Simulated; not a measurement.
# Optical spectrum of SnSeS (model structure), level by level

Settings are changed, step by step, from a base run on SnSeS (model structure). The structure is a model built here, which may or may not match a known phase.

Calculated with an electronic-structure code; DFT, PBE, plane-wave PAW, default files, scalar-relativistic, independent-particle optical response without local fields.

## 1. The structure

The cell holds 3 atoms: 1 Sn, 1 Se and 1 S. Its edges and angles: a = 3.675 Å, b = 3.675 Å, c = 29.694 Å, α = 90.0°, β = 90.0°, γ = 120.0°. The Se of the upper face replaced by S in a single layer of SnSe2. Vacuum lies along c. The height across the vacuum is the one that the program set for its solve, not the one typed.

## 2. Relaxation

The structure was built or cut out here, so it is relaxed before any spectrum is computed.

This step: DFT, PBE, plane-wave PAW, default files, scalar-relativistic, relaxation.

Contents of input.yaml:

```yaml
crystal:
  lattice:
    - [3.67525198, 0.0, 0.0]
    - [-1.83762599, 3.18286158, 0.0]
    - [0.0, 0.0, 19.055728]
  atoms:
    - { symbol: Sn, position: [0.0, 0.0, 0.5] }
    - { symbol: Se, position: [0.33333333, 0.66666667, 0.42267724] }
    - { symbol: S, position: [0.66666667, 0.33333333, 0.57732276] }
  periodic: [true, true, false]
kpoints:
  mp_grid: { grid: [8, 8, 1] }
scf:
  occupations: { method: fermi_dirac, width: 0.05 }
hamiltonian:
  xc: pbe
  pseudopotentials: { kind: paw }
output:
  forces: true
  stress: true
relax:
  f_tol: 0.02
  max_steps: 50
  cell: {}
```

Launch:

```bash
> dft run input.yaml --threads 4 --pin off --max-ram 8192MiB --backend cpu --events-out ev --progress --plain --runs-dir out
```

Numbers of over 12 decimals in the logs are rounded to 6 here.

Output:

```text
[...]
F+E_penalty+E_count = -12396.38997052 eV   max|allowed force component| = 7.039e-3 eV/Å   (the final SCF, on the basis selected at the relaxed cell)
  cell:  # Å, volume = 368.8639 Å³
    - [3.787347, 0, 0]
    - [-1.893674, 3.279939, 0]
    - [0, 0, 29.693766]
  atoms:
    - { symbol: Sn, position: [1.0579530991158107e-18, 0, 0.322640] }
    - { symbol: Se, position: [0.333333, 0.666667, 0.268249] }
    - { symbol: S, position: [0.666667, 0.333333, 0.371724] }
[key lines of the parts left out:]
SCF converged after 9 iterations
Free energy (F): -12396.389971 eV
Fermi energy:    -5.749611 eV
P = ½ c Tr σ = -0.0431 N/m
```

It took 7.7 s on 4 threads of AMD EPYC 9R45, shared host; peak memory 0.69 GiB; 26 s of CPU time.

With the open boundary the program solves in a cell lengthened to 29.7 Å along the normal; volumes below are of that cell.

Step by step:

```csv
step,energy less that of the first step (eV),largest force component (eV/Å),volume (Å³)
1,0.0000,1.9944,347.35
2,-0.1374,1.1002,354.23
3,-0.2288,0.2748,369.09
4,-0.2278,0.2524,368.73
5,-0.2312,0.0063,368.86
6*,-0.2323,0.0070,368.86
```

Relaxation steps marked * repeat the geometry before them on a plane-wave basis chosen anew for their cell, so energy and pressure can jump there. Relaxation step 4 was tried and not accepted.

Forces are held to the 6 operations that the run works with; a distortion that breaks them can't arise in this run.

```csv
cell as run,before,after,change
a (Å),3.675,3.787,+3.1 %
b (Å),3.675,3.787,+3.0 %
```

The atoms that moved most (Å, along periodic axes as changes of fractional coordinates times the final cell, across vacuum about the mean position):

```csv
atom,dx,dy,dz,length
Se2,0.000,0.000,-0.089,0.089
Sn1,0.000,0.000,0.053,0.053
S3,0.000,0.000,0.037,0.037
```

The relaxed structure:

```cif
data_structure
_symmetry_space_group_name_H-M 'P 1'
_symmetry_Int_Tables_number 1
_cell_length_a 3.7873
_cell_length_b 3.7873
_cell_length_c 29.6938
_cell_angle_alpha 90.000
_cell_angle_beta 90.000
_cell_angle_gamma 120.000
_cell_volume 368.86
loop_
_atom_site_label
_atom_site_type_symbol
_atom_site_fract_x
_atom_site_fract_y
_atom_site_fract_z
_atom_site_occupancy
Sn1 Sn 0.00000 0.00000 0.32264 1
Se2 Se 0.33333 0.66667 0.26825 1
S3 S 0.66667 0.33333 0.37172 1
```

The relaxation ends with a largest force component of 0.0070 eV/Å.

## 3. Spectrum

With the density converged, the vertical transitions are summed over the zone.

This step: DFT, PBE, plane-wave PAW, default files, scalar-relativistic, independent-particle optical response without local fields.

Contents of input.yaml:

```yaml
crystal:
  lattice:
    - [3.7873471957, 0.0, 0.0]
    - [-1.8936735978, 3.2799388844, 0.0]
    - [0.0, 0.0, 29.6937659311]
  atoms:
    - { symbol: Sn, position: [0.0, 0.0, 0.3226400217] }
    - { symbol: Se, position: [0.3333333333, 0.6666666667, 0.2682488889] }
    - { symbol: S, position: [0.6666666667, 0.3333333333, 0.371723648] }
  periodic: [true, true, false]
kpoints:
  mp_grid: { grid: [8, 8, 1] }
scf:
  occupations: { method: fixed }
hamiltonian:
  xc: pbe
  pseudopotentials: { kind: paw }
output:
  optics:
    e_range: [0, 12]
    de: 0.05
    sigma: 0.15
    nscf_kmesh: { grid: [15, 15, 1] }
    bands: { spectra_wanted_up_to: 12 }
```

Output:

```text
[...]
Crystal: 3 atoms, lattice volume = 368.864 Å³
Basis set: ecut = 420 eV, 7239 PW (Γ)
Bands: 22, of which v1, the nominal top of the filled ones, is band 18 counted from 1 (17 counted from 0)
[...]
k-points: 10 of 64 (time reversal used)
[...]
SCF 1 converged in 11 iterations: F = -12396.390034 eV  dr2 = 3.77e-12
[...]
SCF converged after 11 iterations
Free energy (F): -12396.390034 eV
[...]
Fermi energy:    -6.249966 eV
[...]
(head of the table of spectra)
# eps_inf(xx yy zz) = 2.921132 2.921132 2.302273
# eps_inf_bands = all
# eps_inf_summed_bands(xx yy zz) = 2.900046 2.900046 2.280946
# eps_inf_completed(xx yy zz) = 2.921132 2.921132 2.302273
# k_sum = mesh_cells
# eps2_relative_error = 0.0011
# eps_inf_relative_error = 0.0040
# f_sum_n_eff(xx yy zz) = 16.180912 16.180912 16.126373 of n_electrons = 36.000000
# f_sum_n_eff_momentum_only(xx yy zz) = 16.266453 16.266453 16.197442
# n_bands = 58
# n_bands_set_by = photon_energy
# valid_up_to_ev = 17.203126
# evaluated_top_ev = 67.450000
# all_electron_strengths = true
# band_completion = completed
# lanczos_steps = 7
# wanted_up_to_ev = 12.000000
# change_inside_cells = 0.0003 (estimated)
```

Run time: 20 s. Hardware: 4 threads; peak memory 1.6 GiB.

This step gave:

| Quantity | Value |
| --- | --- |
| static polarisability along x | 4.540 Å |
| onset (0.5 % absorbance, or the direct gap if higher) | 1.425 eV |
| strongest absorbance peak | 4.707 eV |
| peak absorbance | 22.34 % |
| least direct gap on the mesh | 1.380 eV |
| bands summed | 58 |
| spectra valid up to | 17.20 eV |
| program's estimate of the k-sum error in Im epsilon | 0.11 % |
| electrons in the f-sum | 16.18 |

The absorbance of the free sheet, E ∥ x or y has structure finer than the step of the table below, so its rows give means over 0.25 eV, whole bins alone (the curve runs from 0 to 12 eV). Peaks (eV: height): 3.600: 19.6, 4.700: 22.3, 6.400: 16.5, 8.650: 13.6.

Absorbance of the free sheet, E ∥ x or y against photon energy; means over each step:

```csv
photon energy (eV),"absorbance of the free sheet, E ∥ x or y (%)"
1.00,0.00127
1.25,0.124
1.50,0.727
1.75,1.64
2.00,2.03
2.25,2.15
2.50,3.19
2.75,4.48
3.00,4.68
3.25,7.71
3.50,17.1
3.75,16.9
4.00,13.3
4.25,13.1
4.50,16.1
4.75,21.0
5.00,16.2
5.25,14.6
5.50,13.2
5.75,12.8
6.00,15.6
6.25,15.7
6.50,15.7
6.75,11.9
7.00,7.46
7.25,6.57
7.50,5.41
7.75,5.09
8.00,6.23
8.25,7.50
8.50,11.9
8.75,12.8
9.00,10.3
9.25,8.20
9.50,7.04
9.75,6.83
10.00,6.25
10.25,5.15
10.50,4.80
10.75,4.59
11.00,5.08
11.25,5.08
11.50,5.08
11.75,5.24
```

## 4. Spin-orbit coupling

Spin-orbit coupling splits p, d and f bands, most on heavy atoms, and doubles the states to solve for.

This step: DFT, PBE, plane-wave PAW, default files, with spin-orbit coupling, independent-particle optical response without local fields.

Changes to input.yaml since step 3:

```diff
@@ -16,3 +16,6 @@
   xc: pbe
-  pseudopotentials: { kind: paw }
+  pseudopotentials: { kind: paw_fr }
+magnetization:
+  noncollinear: true
+  spin_orbit: true
 output:
```

Output:

```text
[...]
Crystal: 3 atoms, lattice volume = 368.864 Å³
Basis set: ecut = 420 eV, 7239 PW (Γ)
Bands: 44, of which v1, the nominal top of the filled ones, is band 36 counted from 1 (35 counted from 0)
[...]
k-points: 10 of 64 (time reversal used)
[...]
SCF 1 converged in 15 iterations: F = -12398.699811 eV  dr2 = 2.24e-12
[...]
SCF converged after 15 iterations
Magnetization: |M| = 0.0000 μB,  M = (+0.0000, +0.0000, +0.0000) μB
[...]
Free energy (F): -12398.699811 eV
[...]
Fermi energy:    -6.108893 eV
[...]
(head of the table of spectra)
# eps_inf(xx yy zz) = 2.932756 2.932756 2.304011
# eps_inf_bands = all
# eps_inf_summed_bands(xx yy zz) = 2.911784 2.911784 2.282785
# eps_inf_completed(xx yy zz) = 2.932756 2.932756 2.304011
# k_sum = mesh_cells
# eps2_relative_error = 0.0010
# eps_inf_relative_error = 0.0040
# f_sum_n_eff(xx yy zz) = 16.210180 16.210180 16.149776 of n_electrons = 36.000000
# f_sum_n_eff_momentum_only(xx yy zz) = 16.288683 16.288683 16.215667
# n_bands = 117
# n_bands_set_by = photon_energy
# valid_up_to_ev = 17.292977
# evaluated_top_ev = 68.050000
# all_electron_strengths = true
# band_completion = completed
# lanczos_steps = 7
# wanted_up_to_ev = 12.000000
# change_inside_cells = 0.0003 (estimated)
```

The job ended after 2.2 min (4 threads; peak memory 3 GiB; 8.5 min of CPU time).

This step gave:

| Property | Result |
| --- | --- |
| static polarisability along x | 4.567 Å |
| onset (0.5 % absorbance, or the direct gap if higher) | 1.392 eV |
| strongest absorbance peak | 4.650 eV |
| peak absorbance | 21.78 % |
| least direct gap on the mesh | 1.366 eV |
| bands summed | 117 |
| spectra valid up to | 17.29 eV |
| program's estimate of the k-sum error in Im epsilon | 0.1 % |
| electrons in the f-sum | 16.21 |

The absorbance of the free sheet has structure finer than the step of the table below, so its rows give means over 0.25 eV, whole bins alone (the curve runs from 0 to 12 eV). Peaks (eV: height): base run 3.600: 19.6, 4.700: 22.3, 6.400: 16.5, 8.650: 13.6; spin-orbit coupling 3.600: 19.2, 4.650: 21.8, 6.350: 16.2, 8.650: 13.3.

The runs together. Absorbance of the free sheet against photon energy; means over each step:

```csv
photon energy (eV),base run (%),spin-orbit coupling (%)
1.00,0.00127,0.00181
1.25,0.124,0.155
1.50,0.727,0.870
1.75,1.64,1.60
2.00,2.03,2.07
2.25,2.15,2.28
2.50,3.19,3.28
2.75,4.48,4.35
3.00,4.68,4.98
3.25,7.71,8.20
3.50,17.1,16.4
3.75,16.9,16.9
4.00,13.3,13.8
4.25,13.1,13.1
4.50,16.1,17.6
4.75,21.0,19.5
5.00,16.2,15.1
5.25,14.6,14.9
5.50,13.2,13.7
5.75,12.8,12.9
6.00,15.6,15.2
6.25,15.7,15.4
6.50,15.7,14.4
6.75,11.9,12.5
7.00,7.46,7.97
7.25,6.57,6.71
7.50,5.41,5.61
7.75,5.09,5.27
8.00,6.23,6.09
8.25,7.50,7.59
8.50,11.9,11.7
8.75,12.8,12.7
9.00,10.3,10.2
9.25,8.20,8.29
9.50,7.04,7.14
9.75,6.83,6.87
10.00,6.25,6.25
10.25,5.15,5.22
10.50,4.80,4.86
10.75,4.59,4.66
11.00,5.08,5.06
11.25,5.08,5.13
11.50,5.08,5.04
11.75,5.24,5.23
```

The static polarisability goes from 4.54 to 4.57 Å, the least direct gap goes from 1.38 to 1.37 eV, the onset goes from 1.42 to 1.39 eV and the strongest peak goes from 4.71 to 4.65 eV, at 6.8 times the base run's time.

## 5. Biaxial strain, x +2.0 %, y +2.0 %

Deforming the cell changes overlaps and with them gaps and oscillator strengths.

This step: DFT, PBE, plane-wave PAW, default files, scalar-relativistic, independent-particle optical response without local fields.

input.yaml, the sections that differ from step 4:

```yaml
crystal:
  lattice:
    - [3.8630941396, 0.0, 0.0]
    - [-1.9315470698, 3.3455376621, 0.0]
    - [0.0, 0.0, 29.6937659311]
  atoms:
    - { symbol: Sn, position: [0.0, 0.0, 0.3226400217] }
    - { symbol: Se, position: [0.3333333333, 0.6666666667, 0.2682488889] }
    - { symbol: S, position: [0.6666666667, 0.3333333333, 0.371723648] }
  periodic: [true, true, false]
hamiltonian:
  xc: pbe
  pseudopotentials: { kind: paw }
# kpoints, scf, output: as in step 4
# magnetization: removed
```

Output:

```text
[...]
Crystal: 3 atoms, lattice volume = 383.766 Å³
Basis set: ecut = 420 eV, 7563 PW (Γ)
Bands: 22, of which v1, the nominal top of the filled ones, is band 18 counted from 1 (17 counted from 0)
[...]
k-points: 10 of 64 (time reversal used)
[...]
SCF 1 converged in 14 iterations: F = -12396.359807 eV  dr2 = 1.91e-13
[...]
SCF converged after 14 iterations
Free energy (F): -12396.359807 eV
[...]
Fermi energy:    -6.393779 eV
[...]
(head of the table of spectra)
# eps_inf(xx yy zz) = 2.977488 2.977488 2.315492
# eps_inf_bands = all
# eps_inf_summed_bands(xx yy zz) = 2.956989 2.956989 2.294680
# eps_inf_completed(xx yy zz) = 2.977488 2.977488 2.315492
# k_sum = mesh_cells
# eps2_relative_error = 0.0010
# eps_inf_relative_error = 0.0040
# f_sum_n_eff(xx yy zz) = 16.138732 16.138732 16.062674 of n_electrons = 36.000000
# f_sum_n_eff_momentum_only(xx yy zz) = 16.267933 16.267933 16.161471
# n_bands = 59
# n_bands_set_by = photon_energy
# valid_up_to_ev = 17.066888
# evaluated_top_ev = 67.150000
# all_electron_strengths = true
# band_completion = completed
# lanczos_steps = 7
# wanted_up_to_ev = 12.000000
# change_inside_cells = 0.0003 (estimated)
```

Run time: 21 s. Hardware: 4 threads; peak memory 1.3 GiB.

This step gave:

```
static polarisability along x                         : 4.673 Å
onset (0.5 % absorbance, or the direct gap if higher) : 1.350 eV
strongest absorbance peak                             : 4.639 eV
peak absorbance                                       : 21.98 %
least direct gap on the mesh                          : 1.322 eV
bands summed                                          : 59
spectra valid up to                                   : 17.07 eV
electrons in the f-sum                                : 16.14
```

The atoms keep their fractional positions in the strained cell; they aren't relaxed.

The absorbance of the free sheet has structure finer than the step of the table below, so its rows give means over 0.5 eV, whole bins alone (the curve runs from 0 to 12 eV). Peaks (eV: height): base run 3.60: 19.6, 4.70: 22.3, 6.40: 16.5, 8.65: 13.6; biaxial strain, x +2.0 %, y +2.0 % 3.40: 19.1, 4.65: 22.0, 6.35: 16.4, 8.55: 13.2.

The runs together. The absorbance of the free sheet by photon energy; means over each step:

```csv
photon energy (eV),base run (%),"biaxial strain, x +2.0 %, y +2.0 % (%)"
0.5,0,0
1.0,0.00924,0.0234
1.5,0.771,1.18
2.0,2.01,2.13
2.5,3.28,4.10
3.0,4.87,6.01
3.5,15.6,16.3
4.0,13.8,12.5
4.5,16.8,17.7
5.0,16.8,16.2
5.5,13.3,11.8
6.0,15.0,14.5
6.5,15.3,12.9
7.0,7.95,6.12
7.5,5.50,3.87
8.0,6.14,5.77
8.5,11.4,11.6
9.0,10.4,9.66
9.5,7.17,7.02
10.0,6.17,5.80
10.5,4.77,4.67
11.0,4.98,5.01
11.5,5.14,5.21
```

The static polarisability goes from 4.54 to 4.67 Å, the least direct gap goes from 1.38 to 1.32 eV, the onset goes from 1.42 to 1.35 eV and the strongest peak goes from 4.71 to 4.64 eV, at about the same cost.

(Part 1 of 2 ends here.)

[Logs are printed without paths, hosts, clocks, repeated set-up lines and the standing remarks that a program may print on its own settings, such as how far it seeks lower states.]

[Hosts, paths, dates, database ids (printed as entryN), source tags and the programs' standing remarks are cut or masked in the printed files.]
